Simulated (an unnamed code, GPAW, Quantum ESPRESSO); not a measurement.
# BaAg2As2: valence-band photoemission, part 5 of 8

Wanted: projected DOS of BaAg2As2, weighted into photoemission and X-ray emission spectra, at several levels of theory.

unnamed code, Quantum ESPRESSO 7.5 and GPAW 26.7.0; DFT, PBE, plane-wave PAW, default files, scalar-relativistic (the session's first sound run).

So far. Step 3 (With spin–orbit coupling): Of the bands kept, 4 cross the Fermi level on this path (spinor bands, one electron each). Step 5 (The same cell in Quantum ESPRESSO): The run ends at a pressure of 2.43 GPa, with forces up to 0.26 eV/Å.

### Step 6. Quantum ESPRESSO: denser mesh

Level of this step: DFT, PBE, plane waves, ultrasoft GBRV pseudopotentials, scalar-relativistic (Quantum ESPRESSO).

The levels for the density of states are solved on the fixed potential, without another SCF cycle.

nscf.in

```
&control
  calculation = 'nscf'
  prefix = 'pes'
  outdir = './tmp'
  pseudo_dir = './pp'
  verbosity = 'high'
/
&system
  ibrav = 0
  nat = 5
  ntyp = 3
  ecutwfc = 40.0
  ecutrho = 200.0
  occupations = 'smearing'
  nbnd = 43
  smearing = 'fd'
  degauss = 0.00367
/
&electrons
  conv_thr = 5e-09
  mixing_beta = 0.5
  electron_maxstep = 120
  diago_full_acc = .true.
/
ATOMIC_SPECIES
Ba 137.3270 ba_pbe_v1.uspp.F.UPF
Ag 107.8682 ag_pbe_v1.4.uspp.F.UPF
As 74.9216 as_pbe_v1.uspp.F.UPF
CELL_PARAMETERS angstrom
 -2.301250000 2.301250000 5.433600000
 2.301250000 -2.301250000 5.433600000
 2.301250000 2.301250000 -5.433600000
ATOMIC_POSITIONS crystal
Ba 0.000000000 0.000000000 0.000000000
Ag 0.250000000 0.750000000 0.500000000
Ag 0.750000000 0.250000000 0.500000000
As 0.615800000 0.615800000 0.000000000
As 0.384200000 0.384200000 0.000000000
K_POINTS automatic
16 16 16 0 0 0
```

Started as:

```bash
$ OMP_NUM_THREADS=1 mpirun -n 4 pw.x -nk 4 -in nscf.in > nscf.out
```

The program printed:

```text
[banner, memory and clock lines left out]
Program PWSCF v.7.5 starts

          URL

     Atomic positions and unit cell read from directory:
     ./tmp/pes.save/

     Message from routine setup:
     using ibrav=0 with symmetry is DISCOURAGED, use correct ibrav instead

     G-vector sticks info

     bravais-lattice index     =            0
     lattice parameter (alat)  =      11.9689  a.u.
     unit-cell volume          =     776.7332 (a.u.)^3
     number of atoms/cell      =            5
     number of atomic types    =            3
     number of electrons       =        58.00
     number of Kohn-Sham states=           43
     kinetic-energy cutoff     =      40.0000  Ry
     charge density cutoff     =     200.0000  Ry
     Exchange-correlation= SLA  PW   PBE  PBE
                           (   1   4   3   4   0   0   0)

     celldm(1)=  11.968922  celldm(2)=   0.000000  celldm(3)=   0.000000
     celldm(4)=   0.000000  celldm(5)=   0.000000  celldm(6)=   0.000000

     crystal axes: (cart. coord. in units of alat)
               a(1) = (  -0.363335   0.363335   0.857890 )
               a(2) = (   0.363335  -0.363335   0.857890 )
               a(3) = (   0.363335   0.363335  -0.857890 )

     reciprocal axes: (cart. coord. in units 2 pi/alat)
               b(1) = ( -0.000000  1.376139  0.582825 )
               b(2) = (  1.376139 -0.000000  0.582825 )
               b(3) = (  1.376139  1.376139  0.000000 )

     PseudoPot. # 1 for Ba read from file:
     ./pp/ba_pbe_v1.uspp.F.UPF
     Pseudo is Ultrasoft + core correction, Zval = 10.0
     Generated by new atomic code, or converted to UPF format
     Using radial grid of  907 points,  7 beta functions with:
                l(1) =   0
                l(2) =   0
                l(3) =   1
                l(4) =   1
                l(5) =   2
                l(6) =   2
                l(7) =   3
     Q(r) pseudized with  6 coefficients,  rinner =    1.700   1.700   1.700
                                                       1.700   1.700   1.700
                                                       1.700

     PseudoPot. # 2 for Ag read from file:
     ./pp/ag_pbe_v1.4.uspp.F.UPF
     Pseudo is Ultrasoft + core correction, Zval = 19.0
     Generated by new atomic code, or converted to UPF format
     Using radial grid of  887 points,  6 beta functions with:
                l(1) =   0
                l(2) =   0
                l(3) =   1
                l(4) =   1
                l(5) =   2
                l(6) =   2
     Q(r) pseudized with  6 coefficients,  rinner =    1.300   1.300   1.300
                                                       1.300   1.300

     PseudoPot. # 3 for As read from file:
     ./pp/as_pbe_v1.uspp.F.UPF
     Pseudo is Ultrasoft + core correction, Zval =  5.0
     Generated by new atomic code, or converted to UPF format
     Using radial grid of  875 points,  6 beta functions with:
                l(1) =   0
                l(2) =   0
                l(3) =   1
                l(4) =   1
                l(5) =   2
                l(6) =   2
     Q(r) pseudized with  8 coefficients,  rinner =    1.300   1.300   1.300
                                                       1.300   1.300

     atomic species   valence    mass     pseudopotential
     Ba               10.00   137.32700     Ba( 1.00)
     Ag               19.00   107.86820     Ag( 1.00)
     As                5.00    74.92160     As( 1.00)

     16 Sym. Ops., with inversion, found

                                    s                        frac. trans.

      isym =  1     identity

 cryst.   s( 1) = (     1          0          0      )
                  (     0          1          0      )
                  (     0          0          1      )

 cart.    s( 1) = (  1.0000000  0.0000000 -0.0000000 )
                  (  0.0000000  1.0000000  0.0000000 )
                  (  0.0000000  0.0000000  1.0000000 )

      isym =  2     180 deg rotation - cart. axis [0,0,1]

 cryst.   s( 2) = (     0          1          0      )
                  (     1          0          0      )
                  (    -1         -1         -1      )

 cart.    s( 2) = ( -1.0000000 -0.0000000 -0.0000000 )
                  ( -0.0000000 -1.0000000  0.0000000 )
                  ( -0.0000000 -0.0000000  1.0000000 )

      isym =  3     180 deg rotation - cart. axis [0,1,0]

 cryst.   s( 3) = (     0          0          1      )
                  (    -1         -1         -1      )
                  (     1          0          0      )

 cart.    s( 3) = ( -1.0000000  0.0000000  0.0000000 )
                  ( -0.0000000  1.0000000 -0.0000000 )
                  ( -0.0000000  0.0000000 -1.0000000 )

      isym =  4     180 deg rotation - cart. axis [1,0,0]

 cryst.   s( 4) = (    -1         -1         -1      )
                  (     0          0          1      )
                  (     0          1          0      )

 cart.    s( 4) = (  1.0000000 -0.0000000  0.0000000 )
                  (  0.0000000 -1.0000000 -0.0000000 )
                  (  0.0000000 -0.0000000 -1.0000000 )

      isym =  5     180 deg rotation - cart. axis [1,1,0]

 cryst.   s( 5) = (    -1          0          0      )
[...]
cart.    s( 5) = (  0.0000000  1.0000000  0.0000000 )
[...]
isym =  6     180 deg rotation - cart. axis [1,-1,0]

 cryst.   s( 6) = (     0         -1          0      )
[...]
cart.    s( 6) = ( -0.0000000 -1.0000000  0.0000000 )
[...]
isym =  7      90 deg rotation - cart. axis [0,0,-1]

 cryst.   s( 7) = (     1          1          1      )
[...]
cart.    s( 7) = ( -0.0000000  1.0000000 -0.0000000 )
[...]
isym =  8      90 deg rotation - cart. axis [0,0,1]

 cryst.   s( 8) = (     0          0         -1      )
[...]
cart.    s( 8) = (  0.0000000 -1.0000000 -0.0000000 )
[...]
isym =  9     inversion

 cryst.   s( 9) = (    -1          0          0      )
[...]
cart.    s( 9) = ( -1.0000000 -0.0000000  0.0000000 )
[...]
isym = 10     inv. 180 deg rotation - cart. axis [0,0,1]

 cryst.   s(10) = (     0         -1          0      )
[...]
cart.    s(10) = (  1.0000000  0.0000000  0.0000000 )
[...]
isym = 11     inv. 180 deg rotation - cart. axis [0,1,0]

 cryst.   s(11) = (     0          0         -1      )
[...]
cart.    s(11) = (  1.0000000 -0.0000000 -0.0000000 )
[...]
isym = 12     inv. 180 deg rotation - cart. axis [1,0,0]

[...]
Computing kpt #:    14  of    88 on this pool

     Computing kpt #:    15  of    88 on this pool

     Computing kpt #:    16  of    88 on this pool

[...]
c_bands:  1 eigenvalues not converged

[...]
c_bands:  1 eigenvalues not converged

[...]
c_bands:  1 eigenvalues not converged

[...]
c_bands:  1 eigenvalues not converged

[...]
c_bands:  1 eigenvalues not converged

[...]
c_bands:  1 eigenvalues not converged

[...]
c_bands:  1 eigenvalues not converged

[...]
Computing kpt #:    81  of    88 on this pool

     Computing kpt #:    82  of    88 on this pool

     Computing kpt #:    83  of    88 on this pool

     Computing kpt #:    84  of    88 on this pool

     Computing kpt #:    85  of    88 on this pool

     Computing kpt #:    86  of    88 on this pool

     Computing kpt #:    87  of    88 on this pool

     Computing kpt #:    88  of    88 on this pool

     ethr =  8.62E-12,  avg # of iterations = 87.3

     End of band structure calculation

          k = 0.0000 0.0000 0.0000 (  3317 PWs)   bands (ev):

   -80.7874 -80.7856 -44.2780 -44.2740 -44.2716 -44.2716 -44.2531 -44.2531
   -16.3685  -1.7466  -1.6022  -1.6022  -0.9051   1.5496   5.0998   6.0240
     6.0240   6.0842   6.8165   6.8213   6.8213   7.0551   7.2481   7.4259
     7.7339   9.4702   9.4702  10.6601  10.6601  11.6664  12.8826  13.5205
    14.5736  14.8816  15.1638  16.6068  16.9723  16.9723  18.5245  18.8327
    18.8327  18.8762  18.8762

     occupation numbers
     1.0000   1.0000   1.0000   1.0000   1.0000   1.0000   1.0000   1.0000
     1.0000   1.0000   1.0000   1.0000   1.0000   1.0000   1.0000   1.0000
     1.0000   1.0000   1.0000   1.0000   1.0000   1.0000   1.0000   1.0000
     1.0000   1.0000   1.0000   1.0000   1.0000   0.6086   0.0000   0.0000
     0.0000   0.0000   0.0000   0.0000   0.0000   0.0000   0.0000   0.0000
     0.0000   0.0000   0.0000

          k = 0.0860 0.0860 0.0000 (  3329 PWs)   bands (ev):

   -80.7873 -80.7856 -44.2779 -44.2743 -44.2717 -44.2709 -44.2539 -44.2532
   -16.3675  -1.7421  -1.6919  -1.6105  -0.7875   1.5431   5.1447   5.9627
     6.0480   6.1336   6.6620   6.8215   6.9748   7.0444   7.2254   7.4080
     7.6560   9.3825   9.5206  10.4412  10.4724  11.9614  13.0704  13.7586
    14.4559  15.0344  15.2333  16.1226  16.9787  17.2827  18.4874  18.5439
    18.7375  18.7662  18.8509

     occupation numbers
     1.0000   1.0000   1.0000   1.0000   1.0000   1.0000   1.0000   1.0000
[...]
0.0000   0.0000   0.0000

          k = 0.1720 0.1720 0.0000 (  3309 PWs)   bands (ev):

[...]
18.6761  18.8020  18.9963

     occupation numbers
[...]
0.0000   0.0000   0.0000

          k = 0.2580 0.2580 0.0000 (  3309 PWs)   bands (ev):

[...]
18.7717  18.7753  19.2775

     occupation numbers
[...]
0.0000   0.0000   0.0000

          k = 0.3440 0.3440 0.0000 (  3312 PWs)   bands (ev):

[...]
18.8062  18.8735  19.2135

     occupation numbers
[...]
0.0000   0.0000   0.0000

          k = 0.4300 0.4300 0.0000 (  3316 PWs)   bands (ev):

[...]
18.8273  18.9165  18.9827

     occupation numbers
[...]
0.0000   0.0000   0.0000

          k = 0.5161 0.5161 0.0000 (  3322 PWs)   bands (ev):

[...]
18.6790  18.9725  19.0823

     occupation numbers
[...]
0.0000   0.0000   0.0000

          k = 0.6021 0.6021 0.0000 (  3316 PWs)   bands (ev):

[...]
18.4328  18.4552  19.1488

     occupation numbers
[...]
k =-0.6881-0.6881 0.0000 (  3308 PWs)   bands (ev):

[...]
occupation numbers
[...]
k = 0.0860-0.0000 0.0364 (  3330 PWs)   bands (ev):

[...]
occupation numbers
[...]
k = 0.1720 0.0860 0.0364 (  3315 PWs)   bands (ev):

[...]
occupation numbers
[...]
k = 0.2580 0.1720 0.0364 (  3303 PWs)   bands (ev):

[...]
occupation numbers
[...]
k = 0.3440 0.2580 0.0364 (  3310 PWs)   bands (ev):

[...]
occupation numbers
[...]
k = 0.4300 0.3440 0.0364 (  3312 PWs)   bands (ev):

[...]
occupation numbers
[...]
k = 0.5161 0.4300 0.0364 (  3314 PWs)   bands (ev):

[...]
occupation numbers
[...]
k = 0.6021 0.5161 0.0364 (  3319 PWs)   bands (ev):

[...]
occupation numbers
[...]
k = 0.6881 0.6021 0.0364 (  3314 PWs)   bands (ev):

[...]
k = 0.1720-0.0000 0.0729 (  3324 PWs)   bands (ev):

[...]
k = 0.2580 0.0860 0.0729 (  3304 PWs)   bands (ev):

[...]
k = 0.0860-0.0860 0.0729 (  3322 PWs)   bands (ev):

[...]
0.0000  
[... cut ...]
5.6073  16.5728  17.0124  17.0866  18.0405  18.3730
[...]
k = 0.1720 0.6021-0.0364 (  3316 PWs)   bands (ev):

[...]
k = 0.2580 0.6881-0.0364 (  3323 PWs)   bands (ev):

[...]
k = 0.3440 0.7741-0.0364 (  3326 PWs)   bands (ev):

[...]
k =-0.9461-0.5161-0.0364 (  3326 PWs)   bands (ev):

[...]
k = 0.4300 0.7741 0.0000 (  3320 PWs)   bands (ev):

[...]
k =-0.8601-0.5161 0.0000 (  3334 PWs)   bands (ev):

[...]
k = 0.5161 0.5161 0.2186 (  3322 PWs)   bands (ev):

[...]
k = 0.6021 0.6021 0.2186 (  3324 PWs)   bands (ev):

[...]
k = 0.6881 0.6881 0.2186 (  3336 PWs)   bands (ev):

[...]
k =-0.0000-0.0000 0.2186 (  3321 PWs)   bands (ev):

[...]
occupation numbers
[...]
k = 0.6021 0.5161 0.2550 (  3322 PWs)   bands (ev):

[...]
occupation numbers
[...]
k = 0.6881 0.6021 0.2550 (  3333 PWs)   bands (ev):

[...]
occupation numbers
[...]
k = 0.0000-0.0860 0.2550 (  3313 PWs)   bands (ev):

[...]
occupation numbers
[...]
k = 0.6881 0.5161 0.2914 (  3332 PWs)   bands (ev):

[...]
18.7281  19.1118  19.1729

     occupation numbers
[...]
0.0000   0.0000   0.0000

          k = 0.7741 0.6021 0.2914 (  3331 PWs)   bands (ev):

[...]
18.3516  19.0349  19.1904

     occupation numbers
[...]
0.0000   0.0000   0.0000

          k = 0.0000-0.1720 0.2914 (  3326 PWs)   bands (ev):

[...]
18.8148  18.9530  19.1341

     occupation numbers
[...]
1.0000   1.0000   1.0000   1.0000   0.9977   0.0065   0.0000   0.0000
     0.0000   0.0000   0.0000   0.0000   0.0000   0.0000   0.0000   0.0000
     0.0000   0.0000   0.0000

          k = 0.0860-0.0860 0.2914 (  3322 PWs)   bands (ev):

   -80.7873 -80.7856 -44.2777 -44.2746 -44.2716 -44.2709 -44.2538 -44.2530
   -16.3668  -1.8514  -1.6639  -1.6088  -0.6215   1.3170   5.3845   5.9638
     6.0229   6.1270   6.4634   6.7652   6.7880   6.9802   7.2254   7.6597
     8.2521   9.1494   9.1791  11.2580  11.3315  11.8592  12.3388  14.2111
    14.4993  14.6868  14.9370  15.6135  16.1838  16.4837  16.6575  17.0719
    18.7026  18.8284  19.0726

     occupation numbers
     1.0000   1.0000   1.0000   1.0000   1.0000   1.0000   1.0000   1.0000
     1.0000   1.0000   1.
```

(Continued in part 6 of 8.)

[Logs are printed without paths, hosts, clocks, repeated set-up lines and the standing remarks that a program may print on its own settings, such as how far it seeks lower states.]

[Hosts, paths, dates, database ids (printed as entryN), source tags and the programs' standing remarks are cut or masked in the printed files.]

[Maps of the electrostatic potential energy from the unnamed code leave out the sawtooth potential of an applied field or a dipole correction, so their vacuum need not be flat; work functions include it.]

[Peak lists hold at most the 14 tallest peaks of each spectrum; further lines can be left out.]
